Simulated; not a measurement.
# SnO2: band edges, effective masses and transport

How do electrons and holes move in SnO2? Find the band edges, their curvature and the transport coefficients against doping.

Calculated with an electronic-structure code; DFT PBEsol, scalar-relativistic, plane waves, PAW; PAW set soft_1.

**1. Starting point**

It takes space group R-3m (No. 166, trigonal). Conventional cell: a = 3.234 Å, b = 3.234 Å, c = 14.402 Å, α = 90.00°, β = 90.00°, γ = 120.00°. Nearest to Sn lie 6 O at 2.13 Å. Nearest to O lie 3 Sn at 2.13 Å. Farther neighbours and most contacts between anions are not listed.

Structure file:

```cif
data_structure
_symmetry_space_group_name_H-M 'R-3m:H'
_symmetry_Int_Tables_number 166
_cell_length_a 3.2342
_cell_length_b 3.2342
_cell_length_c 14.4018
_cell_angle_alpha 90.000
_cell_angle_beta 90.000
_cell_angle_gamma 120.000
_cell_volume 130.46
loop_
_atom_site_label
_atom_site_type_symbol
_atom_site_symmetry_multiplicity
_atom_site_Wyckoff_symbol
_atom_site_fract_x
_atom_site_fract_y
_atom_site_fract_z
_atom_site_occupancy
Sn1 Sn 3 b 0.66667 0.33333 0.83333 1
O1 O 6 c 0.33333 0.66667 0.90384 1
```

**2. A first look on a coarse mesh**

A cheap first run: it tells metal from semiconductor and sets the mesh and the occupations of what follows.

Contents of input.yaml:

```yaml
crystal:
  lattice:
    - [1.6170930752, 0.9336291223, 4.800592584]
    - [-1.6170930752, 0.9336291223, 4.800592584]
    - [0.0, -1.8672582446, 4.800592584]
  atoms:
    - { symbol: Sn, position: [0.5, 0.5, 0.5] }
    - { symbol: O, position: [0.23717, 0.23717, 0.23717] }
    - { symbol: O, position: [0.76283, 0.76283, 0.76283] }
kpoints:
  mp_grid: { grid: [6, 6, 6] }
hamiltonian:
  xc: pbesol
  pseudopotentials: { kind: paw, paw: { folder: soft_1 }, xc_functional: pbe }
scf:
  occupations: { method: gaussian, width: 0.1 }
output:
  forces: true
  stress: true
  eigenvalues: true
basis:
  ecutwfc: 600.0
```

Command:

```bash
dft run input.yaml --threads 8 --pin off --max-ram 16384MiB --backend cpu --events-out ev --progress --plain --runs-dir out
```

Numbers of over 12 decimals in the logs are rounded to 6 here.

What it wrote:

```text
basis.fft_grid_basis auto: the FFT boxes are laid along the combinations [[1, 0, -1], [0, 1, -1], [0, 0, 1]] of the cell's own vectors, 3.234, 3.234 and 5.151 Å long. The dense box has 27×27×45 points. Along the cell's own vectors, as sized, it would have 45×45×45, 2.78 times as many. Of the 12 symmetry operations that the crystal satisfies within crystal.symmetry.tolerance (time reversal apart; of a slab, those that [...]
Engine: dft, aarch64-unknown-linux-gnu
Pseudopotentials: kind: paw
Pseudopotential: Sn, paw, valence charge 14, recommended cutoff 420 eV (normal), soft_1/Sn.paw
Pseudopotential: O, paw, valence charge 6, recommended cutoff 420 eV (normal), soft_1/O.paw
Functional definition: PBEsol
  exchange = pbesol_x
  correlation = pbesol_c
Crystal: 3 atoms, lattice volume = 43.487 Å³
Basis set: ecut = 600 eV, 1465 PW (Γ), FFT grids on a1−a3, a2−a3, a3, exchange–correlation on 54×54×90 points (8 copies of the dense FFT grid, shifted against one another)
Bands: 17, of which v1, the nominal top of the filled ones, is band 13 counted from 1 (12 counted from 0)
Symmetry: 12 space group operations
Space group: R-3m (ITA 166), of the structure as read, at distance tolerance 3.5e-5 Å
k-points: 32 of 216
Non-local potential: Sn, projectors of the file, l = 0: 2, l = 1: 2, l = 2: 2, l = 3: 1
Non-local potential: O, projectors of the file, l = 0: 2, l = 1: 2, l = 2: 1
PAW form: soft (Blöchl's): semilocal exchange-correlation on the pseudo side does not see the compensation charge
PAW frozen core: Sn, regenerated for the run's functional, and the local potential with it (the file was generated under x = pbe(κ = 0.804, μ = 0.219515), c = pbe(β = 0.066725))
PAW frozen core: O, regenerated for the run's functional, and the local potential with it (the file was generated under x = pbe(κ = 0.804, μ = 0.219515), c = pbe(β = 0.066725))
PAW one-centre angular grid: Sn, 590 points (default); XC on 64 Gauss nodes
PAW one-centre angular grid: O, 110 points (default); XC on 64 Gauss nodes
Initial density: superposition of atomic densities (chi_scale 0.1, normalization cell, long waves kept (reshape's long-wave potential 0.10 eV rms))
Initial wavefunctions: pseudopotential atomic-orbital guess
Functional: x = pbesol(κ = 0.804, μ = 0.123457), c = pbesol(β = 0.046)
SCF iter   1: F=—  HF=-7071.362624 eV  |F-HF|=—  |Δ(HF+E_count)|=         —  Δρ=5.63e-2  dr2=1.06e0  ethr=3.10e-3  ⟨swp⟩=6.0  Hψ=3133  notcnv=0
preconditioner: auto → none  [insulator: Δε(μ)=2.065 eV  Ē_g=20.004 eV  σ=0.100 eV  W_gap=1.00  n_scr=14 (ndim 8)  ℏωp=28.7 eV  f_vac=0.078  D(μ)=0.00/eV (n_scr^D=0)  ε∞_Penn≈3.1]
SCF iter   2: F=—  HF=-7071.095418 eV  |F-HF|=—  |Δ(HF+E_count)|=   2.67e-1  Δρ=2.64e-2  dr2=1.23e-1  ethr=3.10e-3  ⟨swp⟩=3.1  Hψ=1337  notcnv=0
SCF iter   3: F=—  HF=-7071.097827 eV  |F-HF|=—  |Δ(HF+E_count)|=   2.41e-3  Δρ=9.56e-3  dr2=4.05e-2  ethr=4.73e-4  ⟨swp⟩=2.4  Hψ=923  notcnv=0
SCF iter   4: F=—  HF=-7071.091816 eV  |F-HF|=—  |Δ(HF+E_count)|=   6.01e-3  Δρ=3.90e-3  dr2=3.79e-3  ethr=1.56e-4  ⟨swp⟩=2.0  Hψ=883  notcnv=0
SCF iter   5: F=—  HF=-7071.091383 eV  |F-HF|=—  |Δ(HF+E_count)|=   4.34e-4  Δρ=4.73e-4  dr2=4.40e-5  ethr=1.46e-5  ⟨swp⟩=2.0  Hψ=808  notcnv=0
SCF iter   6: F=—  HF=-7071.091423 eV  |F-HF|=—  |Δ(HF+E_count)|=   4.05e-5  Δρ=8.48e-5  dr2=9.81e-7  ethr=1.69e-7  ⟨swp⟩=2.2  Hψ=815  notcnv=0
SCF iter   7: F=-7071.091425 eV  HF=-7071.091425 eV  |F-HF|=5.06e-8  |Δ(HF+E_count)|=   1.60e-6  Δρ=1.17e-5  dr2=2.83e-8  ethr=3.85e-10  ⟨swp⟩=7.8  Hψ=2940  notcnv=0
SCF 1 converged in 7 iterations: F = -7071.091425 eV  dr2 = 2.83e-8
  greatest PAW one-centre occupation: 0.996 electrons in one spin orbital (limit 2), on the Sn atom at site 0 (counted from 0), in its partial waves of l = 2
SCF converged after 7 iterations
Free energy (F): -7071.091425 eV
Harris-Foulkes:  -7071.091425 eV  (|F-HF|=5.06e-8)
Internal energy: -7071.091425 eV  (E = F + TS)
E sigma→0 (E₀):  -7071.091425 eV
Fermi energy:    6.937014 eV
--- Per-component energies (eV) ---
  E_band       = -134.260295
  E_kinetic    = 503.988148
  E_local      = -2131.329728  (includes V_loc(G=0)·N_el)
  E_nonlocal   = 252.201988
  E_hartree    = 957.643283
  E_xc         = -264.616145
  E_vxc        = -260.205290  (∫ρ·V_xc dr)
  E_paw        = -4612.836596  (= ΣΔE_a)
  E_vpaw       = -414.203507  (= ΣTr[D̂ρ^β])
  E_aug_tail   = 0.000407  (compensation charges beyond the density's cutoff)
  E_ewald      = -1776.498197
  E_core_change = 0.355415  (= ΣΔE_core)
  E_smearing   = -0.000000  (= −TS)
  E_closure    = -0.000000  (closes the sum)
  Σ components = -7071.091425   (vs F -7071.091425, Δ=0.00e0)
--- Forces (eV/Å), atoms counted from 1 ---
  atom   1  Sn     0.00000000     0.00000000     0.00000000
  atom   2  O     -0.00000000    -0.00000000    -0.40368571
  atom   3  O      0.00000000     0.00000000     0.40368571
  max |Σ_I F_I| component: 1.11e-16 eV/Å
--- Stress (GPa, compression-positive) ---
       -5.924958      -0.000000      -0.000000
       -0.000000      -5.924958       0.000000
       -0.000000       0.000000      -3.804281
  P = ⅓ Tr σ = -5.2181 GPa (-52.181 kbar)
--- Band table (eV; the first three rows and the last of 32) ---
  k-point 0: bands = [... 9 lower, 4.7287, 5.1108, 5.1108, 5.8838, 7.8642, 11.5838, 16.9010, 16.9010]
  k-point 1: bands = [... 9 lower, 4.1577, 4.5172, 5.3088, 5.9487, 9.2558, 12.5566, 15.2398, 17.4381]
  k-point 2: bands = [... 9 lower, 3.3794, 4.2659, 5.3967, 5.7203, 10.8884, 13.4467, 15.1440, 18.1871]
  k-point 31: bands = [... 9 lower, 4.6659, 4.7336, 5.1604, 5.1604, 9.1317, 11.5234, 17.0742, 17.0742]
```

Elapsed: 0.95 s, on 8 threads of Arm Neoverse V2, shared host; peak memory 0.36 GiB; 2.8 s of CPU time.

Reading the cycles: dr2 is the Hartree energy of the density residual (eV), the measure of convergence; HF is the Harris–Foulkes estimate of the energy, which meets the free energy F at convergence.

Numbers from this step:

* free energy: -7071.0914 eV
* pressure: -5.218 GPa
* energy per atom: -2357.0305 eV
* volume per atom: 14.50 Å³/atom
* VBM k: 0, 0.1667, -0.1667
* CBM k: 0, 0, 0
* gap on the ground-state mesh: 1.864 eV
* direct gap on the ground-state mesh: 1.980 eV

Force by atom:

```tsv
atom	x (eV/Å)	y (eV/Å)	z (eV/Å)	size
Sn1	0.000	0.000	0.000	0.000
O2	0.000	0.000	-0.404	0.404
O3	0.000	0.000	0.404	0.404
```

The cell starts stretched (-5.2 GPa), and the mesh shows a gap of 1.86 eV.

**3. Relaxing the structure**

Band edges move by tens of meV for each per cent of volume, so cell and ions are relaxed before anything is read from the bands.

input.yaml, the sections that differ from step 2:

```yaml
kpoints:
  mp_grid: { grid: [9, 9, 9] }
scf:
  occupations: { method: gaussian, width: 0.02 }
relax:
  adjacent_minimum: "off"
  f_tol: 0.005
  max_steps: 80
  cell: { stress_tol: 0.05 }
# crystal, hamiltonian, output, basis: as in step 2
```

What it wrote:

```text
[...]
Crystal: 3 atoms, lattice volume = 43.487 Å³
Basis set: ecut = 600 eV, 1465 PW (Γ), FFT grids on a1−a3, a2−a3, a3, exchange–correlation on 54×54×90 points (8 copies of the dense FFT grid, shifted against one another)
Bands: 17, of which v1, the nominal top of the filled ones, is band 13 counted from 1 (12 counted from 0)
Symmetry: 12 space group operations
[...]
k-points: 85 of 729
[...]
SCF iter   1: F=—  HF=-7071.363015 eV  |F-HF|=—  |Δ(HF+E_count)|=         —  Δρ=5.63e-2  dr2=1.06e0  ethr=3.10e-3  ⟨swp⟩=6.3  Hψ=8440  notcnv=0
[...]
SCF iter   7: F=-7071.091927 eV  HF=-7071.091927 eV  |F-HF|=5.17e-8  |Δ(HF+E_count)|=   1.61e-6  Δρ=1.20e-5  dr2=2.98e-8  ethr=3.85e-10  ⟨swp⟩=7.7  Hψ=7619  notcnv=0
SCF 1 converged in 7 iterations: F = -7071.091927 eV  dr2 = 2.98e-8
[...]
relax step   1: F+E_penalty+E_count = -7071.09192703 eV  Δ(F+E_penalty+E_count) = +0.000e0 eV  max|allowed force component| = 4.035e-1 eV/Å  Δτ_max = 0.0000 Å  P = -5.219 GPa  Ω = 43.487 Å³  (7 SCF iters, dr2 threshold 1.00e-7 eV, accepted)
Crystal: 3 atoms, lattice volume = 41.686 Å³
Basis set: ecut = 600 eV, 1393 PW (Γ), FFT grids on a1−a3, a2−a3, a3, exchange–correlation on 54×54×90 points (8 copies of the dense FFT grid, shifted against one another)
[...]
iter 1 solved again at ethr=3.20e-5 eV; its pass at ethr=3.10e-3 eV (dr2=8.31e-3 eV) is discarded
[...]
SCF iter   6: F=-7071.118443 eV  HF=-7071.118443 eV  |F-HF|=2.71e-8  |Δ(HF+E_count)|=   6.21e-7  Δρ=6.91e-6  dr2=1.15e-8  ethr=1.15e-9  ⟨swp⟩=6.1  Hψ=7075  notcnv=0
SCF 2 converged in 6 iterations: F = -7071.118443 eV  dr2 = 1.15e-8
relax step   2: F+E_penalty+E_count = -7071.11844283 eV  Δ(F+E_penalty+E_count) = -2.652e-2 eV  max|allowed force component| = 8.940e-2 eV/Å  Δτ_max = 0.0108 Å  P = -0.287 GPa  Ω = 41.686 Å³  energy of the carried Pulay correction = +1.523e-4 eV  (6 SCF iters, dr2 threshold 3.00e-7 eV, accepted)
Crystal: 3 atoms, lattice volume = 41.287 Å³
Basis set: ecut = 600 eV, 1387 PW (Γ), FFT grids on a1−a3, a2−a3, a3, exchange–correlation on 54×54×90 points (8 copies of the dense FFT grid, shifted against one another)
[...]
SCF iter   5: F=-7071.121405 eV  HF=-7071.121405 eV  |F-HF|=2.40e-8  |Δ(HF+E_count)|=   8.62e-7  Δρ=1.50e-5  dr2=3.53e-8  ethr=1.15e-9  ⟨swp⟩=6.2  Hψ=7033  notcnv=0
SCF 3 converged in 5 iterations: F = -7071.121405 eV  dr2 = 3.53e-8
relax step   3: F+E_penalty+E_count = -7071.12140497 eV  Δ(F+E_penalty+E_count) = -2.962e-3 eV  max|allowed force component| = 6.097e-2 eV/Å  Δτ_max = 0.0005 Å  P = +0.213 GPa  Ω = 41.287 Å³  energy of the carried Pulay correction = +1.869e-4 eV  (5 SCF iters, dr2 threshold 3.00e-7 eV, accepted)
[...]
relax step   4: F+E_penalty+E_count = -7071.12423700 eV  Δ(F+E_penalty+E_count) = -2.832e-3 eV  max|allowed force component| = 8.722e-2 eV/Å  Δτ_max = 0.0196 Å  P = +0.503 GPa  Ω = 40.389 Å³  energy of the carried Pulay correction = +2.660e-4 eV  (5 SCF iters, dr2 threshold 3.00e-7 eV, accepted)
[...]
relax step   5: F+E_penalty+E_count = -7071.12566169 eV  Δ(F+E_penalty+E_count) = -1.425e-3 eV  max|allowed force component| = 4.513e-2 eV/Å  Δτ_max = 0.0420 Å  P = +0.637 GPa  Ω = 38.803 Å³  energy of the carried Pulay correction = +4.099e-4 eV  (6 SCF iters, dr2 threshold 3.00e-7 eV, accepted)
[...]
relax step   6: F+E_penalty+E_count = -7071.12639940 eV  Δ(F+E_penalty+E_count) = -7.377e-4 eV  max|allowed force component| = 8.219e-4 eV/Å  Δτ_max = 0.0080 Å  P = +0.035 GPa  Ω = 39.280 Å³  energy of the carried Pulay correction = +3.661e-4 eV  (5 SCF iters, dr2 threshold 3.00e-7 eV, accepted)
[...]
relax step   7: F+E_penalty+E_count = -7071.12641874 eV  Δ(F+E_penalty+E_count) = -1.934e-5 eV  max|allowed force component| = 7.687e-4 eV/Å  Δτ_max = 0.0025 Å  P = +0.003 GPa  Ω = 39.380 Å³  energy of the carried Pulay correction = +3.569e-4 eV  (5 SCF iters, dr2 threshold 9.70e-9 eV, accepted)
Basis set: ecut = 600 eV, 1319 PW (Γ), FFT grids on a1−a3, a2−a3, a3, exchange–correlation on 54×54×80 points (8 copies of the dense FFT grid, shifted against one another)
[...]
SCF iter   5: F=-7071.126158 eV  HF=-7071.126158 eV  |F-HF|=6.37e-12  |Δ(HF+E_count)|=  3.46e-11  Δρ=2.22e-7  dr2=3.71e-12  ethr=1.00e-12  ⟨swp⟩=6.5  Hψ=6990  notcnv=0
SCF 8 converged in 5 iterations: F = -7071.126158 eV  dr2 = 3.71e-12
relax step   8: F+E_penalty+E_count = -7071.12615794 eV  Δ(F+E_penalty+E_count) = +2.608e-4 eV  max|allowed force component| = 6.972e-4 eV/Å  Δτ_max = 0.0000 Å  P = +0.001 GPa  Ω = 39.380 Å³  stress off target by 4.63e-3 GPa  SCF on the basis re-selected at this cell (its energy is not comparable with the rows above)  (5 SCF iters)
basis re-selected at this cell: Δ(F+E_penalty+E_count) = +2.608e-4 eV, ΔP = -0.002 GPa vs the last step (what re-selecting the basis moved, of the pressure what is left beyond the Pulay correction that the steps carried, after the strain that the cell walked since its last selection, with what the two solves' SCF thresholds leave and, on support functions, any second-order correction that the steps lacked; it is no measure of the basis error at this ecutwfc). The dense FFT grid was sized anew with the basis: this SCF ran on 27×27×40 points, the steps before it on 27×27×45, so part of this shift can come from that change (see relax.cell in the input reference). [rest of the remark cut]
SCF converged after 5 iterations
Free energy (F): -7071.126158 eV
[...]
Internal energy: -7071.126158 eV  (E = F + TS)
E sigma→0 (E₀):  -7071.126158 eV
Fermi energy:    8.452012 eV
[...]
--- Forces (eV/Å), atoms counted from 1 ---
  atom   1  Sn    -0.00000000    -0.00000000     0.00000000
  atom   2  O      0.00000000    -0.00000000    -0.00069715
  atom   3  O      0.00000000     0.00000000     0.00069715
  max |Σ_I F_I| component: 2.11e-30 eV/Å
--- Stress (GPa, compression-positive) ---
       -0.000493       0.000000       0.000000
        0.000000      -0.000493       0.000000
        0.000000       0.000000       0.004626
  P = ⅓ Tr σ = 0.0012 GPa (0.012 kbar)
--- Band table (eV; the first three rows and the last of 85) ---
  k-point 0: bands = [... 9 lower, 6.1307, 6.4739, 6.4739, 7.5332, 9.3564, 13.1099, 18.4733, 18.4733]
  k-point 1: bands = [... 9 lower, 5.8014, 6.1685, 6.6162, 7.5352, 10.1696, 13.6105, 17.5171, 18.7670]
  k-point 2: bands = [... 9 lower, 5.2413, 5.5237, 6.7243, 7.4075, 11.5946, 14.6408, 16.5055, 19.4542]
  k-point 84: bands = [... 9 lower, 5.6721, 6.0282, 6.7238, 6.7779, 11.4544, 13.7106, 18.2215, 19.0822]
--- Relaxed structure (7 steps of the walk, 7 accepted, 1 SCFs on fresh bases) ---
  F+E_penalty+E_count = -7071.12615794 eV   max|allowed force component| = 6.972e-4 eV/Å   (the final SCF, on the basis selected at the relaxed cell)
  cell:  # Å, volume = 39.3803 Å³
    - [1.605459, 0.926912, 4.410521]
    - [-1.605459, 0.926912, 4.410521]
    - [-5.4434021403743876e-17, -1.853824, 4.410521]
  atoms:
    - { symbol: Sn, position: [0.5, 0.5, 0.5] }
    - { symbol: O, position: [0.241431, 0.241431, 0.241431] }
    - { symbol: O, position: [0.758569, 0.758569, 0.758569] }
```

Elapsed: 6.2 s, on 8 threads; peak memory 0.47 GiB; 42 s of CPU time.

Relaxation path:

```tsv
step	energy less that of the first step (eV)	largest force component (eV/Å)	pressure (GPa)	volume (Å³)
1	0.0000	0.4035	-5.22	43.49
2	-0.0265	0.0894	-0.29	41.69
3	-0.0295	0.0610	0.21	41.29
4	-0.0323	0.0872	0.50	40.39
5	-0.0337	0.0451	0.64	38.80
6	-0.0345	0.0008	0.03	39.28
7	-0.0345	0.0008	0.00	39.38
8*	-0.0342	0.0007	0.00	39.38
```

Relaxation steps marked * repeat the geometry before them on a plane-wave basis chosen anew for their cell, so energy and pressure can jump there.

Forces are held to the 12 operations that the run works with; a distortion that breaks them can't arise in this run.

```tsv
conventional cell, symmetrised	before	after	change
a (Å)	3.234	3.211	-0.7 %
b (Å)	3.234	3.211	-0.7 %
c (Å)	14.402	13.232	-8.1 %
volume (Å³/atom)	14.50	13.13	-9.4 %
```

The atoms that moved most (Å, as changes of fractional coordinates times the final cell):

```tsv
atom	dx	dy	dz	length
O2	0.000	0.000	0.056	0.056
O3	0.000	0.000	-0.056	0.056
```

The relaxed structure:

```cif
data_structure
_symmetry_space_group_name_H-M 'P 1'
_symmetry_Int_Tables_number 1
_cell_length_a 4.7843
_cell_length_b 4.7843
_cell_length_c 4.7843
_cell_angle_alpha 39.214
_cell_angle_beta 39.214
_cell_angle_gamma 39.214
_cell_volume 39.38
loop_
_atom_site_label
_atom_site_type_symbol
_atom_site_fract_x
_atom_site_fract_y
_atom_site_fract_z
_atom_site_occupancy
Sn1 Sn 0.50000 0.50000 0.50000 1
O2 O 0.24143 0.24143 0.24143 1
O3 O 0.75857 0.75857 0.75857 1
```

This step gave:

| Property | Result |
| --- | --- |
| free energy | -7071.1262 eV |
| pressure | 0.001213 GPa |
| energy per atom | -2357.0421 eV |
| volume per atom | 13.13 Å³/atom |
| VBM k | 0, 0.1111, -0.1111 |
| gap on the ground-state mesh | 1.809 eV |
| direct gap on the ground-state mesh | 1.823 eV |

The relaxation ends with a largest force component of 7.0e-4 eV/Å and a pressure of 0.00 GPa.

**4. Relaxation**

This relaxation starts from the cell in which the run before ended, with a plane-wave basis chosen for that cell.

input.yaml, the sections that differ from step 3:

```yaml
crystal:
  lattice:
    - [1.6054585806, 0.9269119437, 4.4105208028]
    - [-1.6054585806, 0.9269119437, 4.4105208028]
    - [0.0, -1.8538238874, 4.4105208028]
  atoms:
    - { symbol: Sn, position: [0.5, 0.5, 0.5] }
    - { symbol: O, position: [0.2414313632, 0.2414313632, 0.2414313632] }
    - { symbol: O, position: [0.7585686368, 0.7585686368, 0.7585686368] }
# kpoints, hamiltonian, scf, output, basis, relax: as in step 3
```

What it wrote:

```text
[...]
Crystal: 3 atoms, lattice volume = 39.380 Å³
Basis set: ecut = 600 eV, 1319 PW (Γ), FFT grids on a1−a3, a2−a3, a3, exchange–correlation on 54×54×80 points (8 copies of the dense FFT grid, shifted against one another)
Bands: 17, of which v1, the nominal top of the filled ones, is band 13 counted from 1 (12 counted from 0)
Symmetry: 12 space group operations
[...]
--- Relaxed structure (1 steps of the walk, 1 accepted, 1 SCFs on fresh bases) ---
[...]
cell:  # Å, volume = 39.3803 Å³
    - [1.605459, 0.926912, 4.4105208028]
    - [-1.605459, 0.926912, 4.4105208028]
    - [0.0, -1.853824, 4.4105208028]
  atoms:
    - { symbol: Sn, position: [0.5, 0.5, 0.500000] }
    - { symbol: O, position: [0.2414313632, 0.2414313632, 0.241431] }
    - { symbol: O, position: [0.758569, 0.758569, 0.758569] }
[key lines of the parts left out:]
SCF converged after 5 iterations
Free energy (F): -7071.126158 eV
Fermi energy:    8.452011 eV
P = ⅓ Tr σ = 0.0012 GPa (0.012 kbar)
```

It took 1.6 s on 8 threads; peak memory 0.45 GiB.

Little changed from the start: no atom moved by 0.005 Å and no cell edge by 0.1 %.

Numbers from this step:

| Quantity | Value |
| --- | --- |
| pressure | 0.001220 GPa |

**5. Tighter thresholds**

The runs that follow take small differences, which need a base closer to rest than an ordinary relaxation gives.

input.yaml, as its differences from that of step 4:

```diff
@@ -15,3 +15,3 @@
 scf:
-  occupations: { method: gaussian, width: 0.02 }
+  occupations: { method: fixed }
 output:
@@ -24,4 +24,4 @@
   adjacent_minimum: "off"
-  f_tol: 0.005
-  max_steps: 80
-  cell: { stress_tol: 0.05 }
+  f_tol: 0.001
+  max_steps: 60
+  cell: { stress_tol: 0.01 }
```

What it wrote:

```text
[...]
Crystal: 3 atoms, lattice volume = 39.380 Å³
Basis set: ecut = 600 eV, 1319 PW (Γ), FFT grids on a1−a3, a2−a3, a3, exchange–correlation on 54×54×80 points (8 copies of the dense FFT grid, shifted against one another)
Bands: 17, of which v1, the nominal top of the filled ones, is band 13 counted from 1 (12 counted from 0)
Symmetry: 12 space group operations
[...]
--- Relaxed structure (1 steps of the walk, 1 accepted, 1 SCFs on fresh bases) ---
[...]
cell:  # Å, volume = 39.3803 Å³
    - [1.605459, 0.926912, 4.4105208028]
    - [-1.605459, 0.926912, 4.4105208028]
    - [0.0, -1.853824, 4.4105208028]
  atoms:
    - { symbol: Sn, position: [0.5, 0.5, 0.500000] }
    - { symbol: O, position: [0.2414313632, 0.2414313632, 0.241431] }
    - { symbol: O, position: [0.758569, 0.758569, 0.758569] }
[key lines of the parts left out:]
SCF converged after 6 iterations
Free energy (F): -7071.126158 eV
Fermi energy:    7.547224 eV
P = ⅓ Tr σ = 0.0012 GPa (0.012 kbar)
```

Wall time 1.7 s (8 threads); peak memory 0.44 GiB; 11 s of CPU time.

Little changed from the start: no atom moved by 0.005 Å and no cell edge by 0.1 %.

Numbers from this step:

- pressure: 0.001212 GPa

[end of part 1 of 3]

[Launcher and loader lines and one remark on files are left out of these logs.]

[Logs are printed without paths, hosts, clocks, repeated set-up lines and the standing remarks that a program may print on its own settings, such as how far it seeks lower states.]

[Hosts, paths, dates, database ids (printed as entryN), source tags and the programs' standing remarks are cut or masked in the printed files.]
